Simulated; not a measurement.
# Optical response of a layer of Lu2CF2 (model structure), part 2 of 2

Wanted: the polarisability per area and the absorbance of a Lu2CF2 (model structure) sheet. The structure is a model built here, which may or may not match a known phase.

DFT, PBE, plane-wave PAW, default files, scalar-relativistic, independent-particle optical response without local fields.

So far: Starting point; Relaxation.

## Step 3: Ground state and bands

First the ground state: is it a metal or has it a gap?

This step: DFT, PBE, plane-wave PAW, default files, scalar-relativistic, ground state.

The cell differs from the one that the last finished run ended in (c 34.341 → 20.030 Å).

input.yaml

```yaml
crystal:
  lattice:
    - [3.4793540077, 3.2e-09, 0.0]
    - [1.7396770011, 3.013208961, 0.0]
    - [0.0, 0.0, 20.03]
  atoms:
    - { symbol: Lu, position: [0.6666666667, 0.6666666667, 0.5659825011] }
    - { symbol: Lu, position: [0.3333333333, 0.3333333333, 0.4340174989] }
    - { symbol: F, position: [0.6666666667, 0.6666666667, 0.3745112026] }
    - { symbol: F, position: [0.3333333333, 0.3333333333, 0.6254887974] }
    - { symbol: C, position: [0.0, 0.0, 0.5] }
kpoints:
  mp_grid: { grid: [9, 9, 1] }
  band_path:
    path:
      - [0.0, 0.0, 0.0]
      - [0.0, -0.5, 0.0]
      - [0.33333333, -0.33333333, 0.0]
      - [0.0, 0.0, 0.0]
    npoints: 20
scf:
  occupations: { method: fermi_dirac, width: 0.05 }
  n_extra_bands: 9
hamiltonian:
  xc: pbe
  pseudopotentials: { kind: paw }
output:
  forces: true
  stress: true
  populations: true
  write_bands: true
```

Started as:

```sh
dft run input.yaml --threads 4 --pin off --max-ram 8192MiB --backend cpu --events-out ev --progress --plain --runs-dir out
```

Numbers of over 12 decimals in the logs are rounded to 6 here.

What it wrote:

```text
Lu: projections on atomic orbitals take those of the free atom [Kr 4d10] 4f14 5s2 5p6 5d1 6s2, of charge +0.00 (hamiltonian.pseudopotentials.projection_atoms); the dataset's partial waves leave at most 5.1e-5 of an orbital's norm unspanned inside its sphere
[...]
Crystal: 5 atoms, lattice volume = 209.995 Å³
Basis set: ecut = 420 eV, 4069 PW (Γ), exchange–correlation on 48×48×270 points (8 copies of the dense FFT grid, shifted against one another)
Bands: 43, of which v1, the nominal top of the filled ones, is band 34 counted from 1 (33 counted from 0)
Symmetry: 12 space group operations
[...]
k-points: 12 of 81
[...]
SCF iter   1: F=—  HF=-31338.767662 eV  |F-HF|=—  |Δ(HF+E_count)|=         —  Δρ=2.76e-3  dr2=1.09e-2  ethr=1.77e-3  ⟨swp⟩=7.1  Hψ=2584  notcnv=0  defer=3
[...]
SCF iter   9: F=-31338.763035 eV  HF=-31338.763035 eV  |F-HF|=2.60e-9  |Δ(HF+E_count)|=   3.84e-8  Δρ=1.40e-6  dr2=3.93e-9  ethr=1.61e-11  ⟨swp⟩=8.1  Hψ=2543  notcnv=0
SCF 1 converged in 9 iterations: F = -31338.763035 eV  dr2 = 3.93e-9
[...]
NSCF: frozen V_eff on 61 k-points
SCF converged after 9 iterations
an eigenvalue changed by more than its tolerance at an iteration that met the thresholds in force, so the SCF went on 1 time: the last check found none over its tolerance
Free energy (F): -31338.763035 eV
[...]
Internal energy: -31338.763034 eV  (E = F + TS)
E sigma→0 (E₀):  -31338.763035 eV
Entropy (-TS):   -0.000001 eV (-0.000 meV/atom)
Fermi energy:    2.131646 eV
[...]
--- Forces (eV/Å), atoms counted from 1 ---
  atom   1  Lu    -0.00000000    -0.00000000    -0.00147195
  atom   2  Lu     0.00000000     0.00000000     0.00147195
  atom   3  F     -0.00000000    -0.00000000     0.00011322
  atom   4  F      0.00000000     0.00000000    -0.00011322
  atom   5  C      0.00000000     0.00000000    -0.00000000
  max |Σ_I F_I| component: 2.31e-18 eV/Å
--- Stress (GPa, compression-positive) ---
        0.021642       0.000000      -0.000000
        0.000000       0.021642      -0.000000
       -0.000000      -0.000000      -0.004128
  P = ⅓ Tr σ = 0.0131 GPa (0.131 kbar)
--- Band table (eV; the first three rows and the last of 12) ---
  k-point 0: bands = [... 30 lower, -1.9917, -0.2312, 1.5336, 1.5336, 4.2328, 4.5503, 5.0102, 5.0102, ... 5 higher]
  k-point 1: bands = [... 30 lower, -1.9863, -0.0903, 1.0711, 1.4729, 4.3879, 4.5087, 4.8823, 5.2790, ... 5 higher]
  k-point 2: bands = [... 30 lower, -1.9942, 0.1605, 0.3392, 1.3609, 3.7474, 4.8806, 5.2836, 5.7476, ... 5 higher]
  k-point 11: bands = [... 30 lower, -2.1015, -0.1707, -0.1707, 0.7288, 4.8689, 5.8552, 5.8552, 6.7759, ... 5 higher]
--- Löwdin populations: 5 sites ---
  site symbol       q [e]
     0     Lu     24.0942
     1     Lu     24.0942
     2      F      7.4340
     3      F      7.4340
     4      C      4.8239
  spilling = 0.001761 (of n_electrons = 68.000000)
```

Elapsed: 3.4 s, on 4 threads of Intel Xeon 6975P-C (Granite Rapids), shared host; peak memory 0.73 GiB; 12 s of CPU time.

Numbers from this step:

```
free energy                  : -31338.7630 eV
Fermi energy                 : 2.132 eV
gap by band count            : 1.215 eV
electrons                    : 68
symmetry operations          : 12
gap on the path              : 1.169 eV
least direct gap on the path : 1.446 eV
```

There is a gap, 1.17 eV on the path, so no carriers' term is needed.

The electronic bands at the labelled points (eV, zero at the Fermi level; v1 is the highest filled band, c1 the lowest empty one):

| point | v4 | v3 | v2 | v1 | c1 | c2 | c3 | c4 |
| --- | --- | --- | --- | --- | --- | --- | --- | --- |
| Γ | -4.12 | -2.36 | -0.60 | -0.60 | 2.10 | 2.42 | 2.88 | 2.88 |
| halfway | -4.13 | -2.06 | -1.79 | -0.80 | 1.44 | 2.89 | 3.32 | 3.76 |
| M | -4.21 | -2.74 | -1.41 | -0.88 | 0.57 | 4.15 | 4.72 | 4.93 |
| halfway | -4.20 | -2.64 | -1.60 | -1.41 | 1.56 | 4.00 | 4.40 | 4.68 |
| K | -4.23 | -2.30 | -2.30 | -1.40 | 2.74 | 3.72 | 3.72 | 4.64 |
| halfway | -4.13 | -2.11 | -1.74 | -1.19 | 2.25 | 2.31 | 3.52 | 3.57 |
| Γ | -4.12 | -2.36 | -0.60 | -0.60 | 2.10 | 2.42 | 2.88 | 2.88 |

## Step 4: Spectrum

The spectrum is a sum over vertical transitions between filled and empty bands at the fixed density, so many empty bands are needed.

This step: DFT, PBE, plane-wave PAW, default files, scalar-relativistic, independent-particle optical response without local fields.

input.yaml, the sections that differ from step 3:

```yaml
kpoints:
  mp_grid: { grid: [9, 9, 1] }
scf:
  occupations: { method: fixed }
output:
  optics:
    e_range: [0, 12]
    de: 0.05
    sigma: 0.1
    nscf_kmesh: { grid: [12, 12, 1] }
    bands: { spectra_wanted_up_to: 12 }
# crystal, hamiltonian: as in step 3
```

What it wrote:

```text
[...]
Crystal: 5 atoms, lattice volume = 209.995 Å³
Basis set: ecut = 420 eV, 4069 PW (Γ)
Bands: 41, of which v1, the nominal top of the filled ones, is band 34 counted from 1 (33 counted from 0)
Symmetry: 12 space group operations
[...]
k-points: 12 of 81
[...]
SCF iter   1: F=—  HF=-31338.768645 eV  |F-HF|=—  |Δ(HF+E_count)|=         —  Δρ=2.76e-3  dr2=1.08e-2  ethr=1.77e-3  ⟨swp⟩=5.7  Hψ=2040  notcnv=0  defer=49
[...]
SCF iter  12: F=-31338.763328 eV  HF=-31338.763328 eV  |F-HF|=2.55e-11  |Δ(HF+E_count)|=  3.64e-11  Δρ=2.29e-8  dr2=9.57e-13  ethr=1.00e-12  ⟨swp⟩=13.5  Hψ=2826  notcnv=0
SCF 1 converged in 12 iterations: F = -31338.763328 eV  dr2 = 9.57e-13
[...]
output.optics: what the bands over the 71 summed would add to eps1, eps2 and the energy-loss function is held between a lower and an upper bound (10 Lanczos steps). eps1, eps2 and their loss function (loss_summed_bands) are given on every row as the summed bands alone make them. Along an axis, on a row where the two bounds hold the loss function to about 1 % of the greater of itself and 0.5 % of |1/eps|, its cell (loss_completed) is given, with the completed eps1 and eps2 that it is formed of (a cell that is left empty reads nan in the table and null in the record). The two bounds hold it so along every axis on all 241 rows up to 12.000 eV. [rest of the remark cut]
SCF converged after 12 iterations
Free energy (F): -31338.763328 eV
[...]
Internal energy: -31338.763328 eV  (E = F + TS)
E sigma→0 (E₀):  -31338.763328 eV
Fermi energy:    1.533698 eV
[...]
--- Band table (eV; the first three rows and the last of 12) ---
  k-point 0: bands = [... 30 lower, -1.9917, -0.2311, 1.5337, 1.5337, 4.2334, 4.5511, 5.0102, 5.0102, ... 3 higher]
  k-point 1: bands = [... 30 lower, -1.9862, -0.0902, 1.0711, 1.4729, 4.3881, 4.5092, 4.8829, 5.2791, ... 3 higher]
  k-point 2: bands = [... 30 lower, -1.9941, 0.1606, 0.3393, 1.3610, 3.7474, 4.8810, 5.2844, 5.7475, ... 3 higher]
  k-point 11: bands = [... 30 lower, -2.1014, -0.1707, -0.1707, 0.7289, 4.8690, 5.8553, 5.8553, 6.7759, ... 3 higher]
```

Run time: 16 s. Hardware: 4 threads; peak memory 1.2 GiB.

Read-outs, printed or worked out from the files:

```
static polarisability along x                         : 4.433 Å
onset (0.5 % absorbance, or the direct gap if higher) : 1.446 eV
strongest absorbance peak                             : 9.334 eV
peak absorbance                                       : 19.26 %
least direct gap on the mesh                          : 1.446 eV
bands summed                                          : 71
spectra valid up to                                   : 16.39 eV
program's estimate of the k-sum error in Im epsilon   : 0.07 %
electrons in the f-sum                                : 26.27
```

The absorbance of the free sheet, E ∥ x or y has structure finer than the step of the table below, so its rows give means over 0.25 eV, whole bins alone (the curve runs from 0 to 12 eV). Peaks (eV: height): 2.900: 6.90, 3.500: 6.74, 6.850: 14.9, 9.350: 19.2.

The absorbance of the free sheet, E ∥ x or y by photon energy; means over each step:

photon energy (eV), absorbance of the free sheet, E ∥ x or y (%) and a bar:
```
     1.00        0.0 
     1.25        0.2 
     1.50        4.8 ########
     1.75        6.1 ##########
     2.00        5.4 #########
     2.25        5.0 #########
     2.50        4.8 ########
     2.75        5.9 ##########
     3.00        5.5 #########
     3.25        3.1 #####
     3.50        6.0 ##########
     3.75        4.3 #######
     4.00        3.3 ######
     4.25        3.0 #####
     4.50        3.1 #####
     4.75        3.1 #####
     5.00        5.7 ##########
     5.25        5.1 #########
     5.50        4.7 ########
     5.75        5.9 ##########
     6.00        6.3 ###########
     6.25        6.2 ###########
     6.50        5.9 ##########
     6.75       10.5 ##################
     7.00       12.7 ######################
     7.25       12.5 #####################
     7.50       11.2 ###################
     7.75       11.1 ###################
     8.00       10.8 ##################
     8.25        9.4 ################
     8.50        8.8 ###############
     8.75       11.0 ###################
     9.00       14.6 #########################
     9.25       17.6 ##############################
     9.50       15.8 ###########################
     9.75       12.6 #####################
    10.00       11.7 ####################
    10.25       12.2 #####################
    10.50       11.7 ####################
    10.75       11.4 ###################
    11.00       10.0 #################
    11.25        9.0 ###############
    11.50        7.8 #############
    11.75        7.9 #############
```

The Im polarisability per area, E ∥ x or y has structure finer than the step of the table below, so its rows give means over 0.25 eV, whole bins alone (the curve runs from 0 to 12 eV). Peaks (eV: height): 1.550: 7.05, 2.900: 4.02, 3.500: 3.25, 6.850: 4.05, 9.350: 4.05.

Table of Im polarisability per area, E ∥ x or y by photon energy; means over each step:

photon energy (eV), Im polarisability per area, E ∥ x or y (Å) and a bar:
```
     1.00       0.00 
     1.25       0.26 #
     1.50       5.27 ###########################
     1.75       5.82 ##############################
     2.00       4.50 #######################
     2.25       3.72 ###################
     2.50       3.19 ################
     2.75       3.56 ##################
     3.00       3.09 ################
     3.25       1.55 ########
     3.50       2.85 ###############
     3.75       1.90 ##########
     4.00       1.33 #######
     4.25       1.13 ######
     4.50       1.11 ######
     4.75       1.06 #####
     5.00       1.89 ##########
     5.25       1.60 ########
     5.50       1.42 #######
     5.75       1.73 #########
     6.00       1.77 #########
     6.25       1.66 #########
     6.50       1.52 ########
     6.75       2.77 ##############
     7.00       3.30 #################
     7.25       3.13 ################
     7.50       2.65 ##############
     7.75       2.53 #############
     8.00       2.39 ############
     8.25       1.99 ##########
     8.50       1.78 #########
     8.75       2.22 ###########
     9.00       3.00 ###############
     9.25       3.68 ###################
     9.50       3.15 ################
     9.75       2.33 ############
    10.00       2.08 ###########
    10.25       2.14 ###########
    10.50       1.99 ##########
    10.75       1.89 ##########
    11.00       1.59 ########
    11.25       1.39 #######
    11.50       1.16 ######
    11.75       1.15 ######
```

Re polarisability per area, E ∥ x or y against photon energy:

| photon energy (eV) | Re polarisability per area, E ∥ x or y (Å) |
| --- | --- |
| 0.0 | 4.43 |
| 0.5 | 4.63 |
| 1.0 | 5.50 |
| 1.5 | 8.77 |
| 2.0 | 2.32 |
| 2.5 | 1.76 |
| 3.0 | -0.206 |
| 3.5 | 1.24 |
| 4.0 | 0.772 |
| 4.5 | 1.43 |
| 5.0 | 1.97 |
| 5.5 | 1.70 |
| 6.0 | 1.67 |
| 6.5 | 2.11 |
| 7.0 | 1.19 |
| 7.5 | 0.724 |
| 8.0 | 0.259 |
| 8.5 | 0.789 |
| 9.0 | 1.12 |
| 9.5 | -1.03 |
| 10.0 | -0.581 |
| 10.5 | -0.853 |
| 11.0 | -0.956 |
| 11.5 | -0.754 |
| 12.0 | -0.535 |

## Step 5: Static response with local fields

Perturbation theory gives the static response with local fields and the functional's kernel, and it needs no empty bands.

This step: DFT, PBE, plane-wave PAW, default files, scalar-relativistic, static field response by perturbation theory with local fields.

input.yaml, the sections that differ from step 4:

```yaml
crystal:
  lattice:
    - [3.4793540077, 3.2e-09, 0.0]
    - [1.7396770011, 3.013208961, 0.0]
    - [0.0, 0.0, 20.03]
  atoms:
    - { symbol: Lu, position: [0.6666666667, 0.6666666667, 0.5659825011] }
    - { symbol: Lu, position: [0.3333333333, 0.3333333333, 0.4340174989] }
    - { symbol: F, position: [0.6666666667, 0.6666666667, 0.3745112026] }
    - { symbol: F, position: [0.3333333333, 0.3333333333, 0.6254887974] }
    - { symbol: C, position: [0.0, 0.0, 0.5] }
  periodic: [true, true, false]
dielectric: {}
# kpoints, scf, hamiltonian: as in step 4
# output: removed
```

What it wrote:

```text
[...]
Warning: crystal.symmetry: narrowed to the stabiliser of the run's FFT grids — unitary ops 12 → 6. A dielectric: run reduces its k-points by its symmetry operations and, unless it solves one direction alone, fills in the field directions that it does not solve by them, which is exact only for operations that map its FFT grids onto themselves: under any other, a row that it fills in would bear another direction's share of the grids' error, or an atom's Born charges a like atom's. Excluded: 6 operations. The run can therefore solve more perturbations, solve them on more k-points, or both, and cost more. [rest of the remark cut]
[...]
Crystal: 5 atoms, lattice volume = 354.928 Å³
Basis set: ecut = 420 eV, 6935 PW (Γ), exchange–correlation on 48×48×480 points (8 copies of the dense FFT grid, shifted against one another)
Bands: 41, of which v1, the nominal top of the filled ones, is band 34 counted from 1 (33 counted from 0)
Symmetry: 12 space group operations
k-points: 25 of 81 (irreducible under 2 space group operations, time reversal used)
[...]
SCF iter   1: F=—  HF=-31338.763977 eV  |F-HF|=—  |Δ(HF+E_count)|=         —  Δρ=2.12e-3  dr2=1.07e-2  ethr=1.77e-3  ⟨swp⟩=6.3  Hψ=5145  notcnv=0  defer=120
[...]
SCF iter  10: F=-31338.762927 eV  HF=-31338.762927 eV  |F-HF|=1.38e-10  |Δ(HF+E_count)|=   4.78e-9  Δρ=1.79e-7  dr2=7.45e-11  ethr=1.00e-12  ⟨swp⟩=18.4  Hψ=7284  notcnv=0
SCF 1 converged in 10 iterations: F = -31338.762927 eV  dr2 = 7.45e-11
[...]
DFPT response loops at Γ: preconditioner auto → none (the input reference at scf.mixing.eps_inf says where Resta's filter doesn't serve); β = 0.50; Broyden in place of MSR1
── the response to a field inside a basis, on 12×12×1 k-points: an SCF that follows is theirs, and a resumed run solves both again ──
Bands: 35, of which v1, the nominal top of the filled ones, is band 34 counted from 1 (33 counted from 0)
k-points: 42 of 144 (irreducible under 2 space group operations, time reversal used)
[...]
Eigensolver: Dense (42 Hₖ)
SCF iter   1: F=—  HF=-31338.728060 eV  |F-HF|=—  |Δ(HF+E_count)|=         —  Δρ=1.43e-4  dr2=2.22e-5  ethr=1.00e-1
[...]
SCF iter   5: F=-31338.728072 eV  HF=-31338.728072 eV  |F-HF|=3.78e-9  |Δ(HF+E_count)|=   7.89e-8  Δρ=2.43e-6  dr2=1.68e-8  ethr=9.99e-11
SCF 1 converged in 5 iterations: F = -31338.728072 eV  dr2 = 1.68e-8
[...]
SCF converged after 10 iterations
Free energy (F): -31338.762927 eV
[...]
Internal energy: -31338.762927 eV  (E = F + TS)
E sigma→0 (E₀):  -31338.762927 eV
Fermi energy:    -4.443383 eV
[...]
--- Band table (eV; the first three rows and the last of 25) ---
  k-point 0: bands = [... 30 lower, -7.9687, -6.2082, -4.4434, -4.4434, -1.7434 (-1.7434°), -1.4283 (-1.4283°), -0.9668 (-0.9668°), -0.9668 (-0.9668°), ... 3 higher]
  k-point 1: bands = [... 30 lower, -7.9633, -6.0672, -4.9059, -4.5041, -1.5893 (-1.5893°), -1.4675 (-1.4675°), -1.0960 (-1.0960°), -0.6979 (-0.6979°), ... 3 higher]
  k-point 2: bands = [... 30 lower, -7.9711, -5.8164, -5.6378, -4.6160, -2.2296, -1.0962 (-1.0962°), -0.6942 (-0.6942°), -0.2281 (-0.2281°), ... 3 higher]
  k-point 24: bands = [... 30 lower, -8.0459, -6.3830, -5.7016, -5.2624, -1.7326, -0.4302, 0.6100, 0.7898, ... 3 higher]
  ° read free of the cell's end (the report's vacuum.weakly_bound_levels)
--- Dielectric response (ions clamped): 3 representative field directions + reference, inside a basis on a mesh of 144 k-points (Σ response iterations 24) ---
  ε∞ (high-frequency dielectric tensor):
        2.541364     0.000000    -0.000000
        0.000000     2.541364     0.000000
       -0.000000     0.000000     1.152165
  α∞ (the layer's polarisability for a field applied outside it; Å, Gaussian; ε∞ is over the cell's 33.854 Å):
        4.152478     0.000000    -0.000000
        0.000000     4.152478     0.000000
       -0.000000     0.000000     0.409938
  Born effective charges Z* (e; rows j = field, columns β = displacement):
    site 0:
         4.29165    0.00000   -0.00000
         0.00000    4.29165    0.00000
        -0.00000    0.00000    0.62295
    site 1:
         4.29165    0.00000   -0.00000
         0.00000    4.29165    0.00000
        -0.00000    0.00000    0.62295
    site 2:
        -1.77049    0.00000    0.00000
        -0.00000   -1.77049   -0.00000
        -0.00000    0.00000   -0.42405
    site 3:
        -1.77049    0.00000   -0.00000
        -0.00000   -1.77049   -0.00000
        -0.00000    0.00000   -0.42405
    site 4:
        -5.04230   -0.00000    0.00000
        -0.00000   -5.04230   -0.00000
         0.00000   -0.00000   -0.39781
  Z* charge neutrality: 7.357e-3 e pre-enforcement
  solved inside a basis spanned on kpoints, on 12×12×1 k-points, its susceptibility summed on 16×16×1: ε∞ is read to err by 1.0e-2, Z* by 5.0e-2 e (field_mesh: kpoints solves on kpoints); Z* is corrected for what the basis lacks
```

Run time: 65 s. Hardware: 4 threads; peak memory 2.2 GiB.

This step gave:

```
static polarisability along x : 4.152 Å
```

Polarisability per area with local fields (Å):

```
4.15 0.00 0.00
0.00 4.15 0.00
0.00 0.00 0.41
```

Diagonal elements. Born, by row:

| atom | Z*xx (e) | Z*yy (e) | Z*zz (e) |
| --- | --- | --- | --- |
| Lu1 | 4.292 | 4.292 | 0.623 |
| Lu2 | 4.292 | 4.292 | 0.623 |
| F3 | -1.77 | -1.77 | -0.424 |
| F4 | -1.77 | -1.77 | -0.424 |
| C5 | -5.042 | -5.042 | -0.398 |

The principal values of the polarisability per area with local fields are 0.41, 4.15 and 4.15 Å.

## Step 6: Summary of results

| Item | Value |
| --- | --- |
| gap on the path | 1.17 eV |
| least direct gap on the path | 1.45 eV |
| static polarisability along x | 4.43 Å |
| onset (0.5 % absorbance, or the direct gap if higher) | 1.45 eV |
| strongest absorbance peak | 9.33 eV |
| peak absorbance | 19.3 % |
| static polarisability along x (static response with local fields) | 4.15 Å |

In words: At this level (PBE, independent particles) the Lu2CF2 sheet has a static in-plane polarisability of 4.43 Å (4.15 Å with local fields) and absorbs 5.0 % of green light at normal incidence. The gap is indirect (1.17 eV), so absorption without phonons can begin only at the direct gap of 1.45 eV. Lines 0.1 eV wide carry a tail of absorption under the direct gap, past the threshold already at 1.34 eV. In the base run the highest peak of the absorbance is 19.3 % of normally incident light, at 9.33 eV (E ∥ x, up to 12 eV). With local fields and the functional's kernel the static response is 4.15 against 4.43 for independent particles (-6 %). In the base spectrum excitons and phonon-assisted transitions are missing, and so are local fields; PBE gaps are as a rule too small, which pulls the onset down and the polarisability up. In the base run ε includes the program's bounded estimate of what the bands above those summed add. Spin-orbit coupling is left out although heavy atoms are present. In the base run the cell is 20.0 Å high, and the in-plane polarisability is (ε − 1) times that height over 4π; a run in another cell uses its own height.

[Logs are printed without paths, hosts, clocks, repeated set-up lines and the standing remarks that a program may print on its own settings, such as how far it seeks lower states.]

[Hosts, paths, dates, database ids (printed as entryN), source tags and the programs' standing remarks are cut or masked in the printed files.]
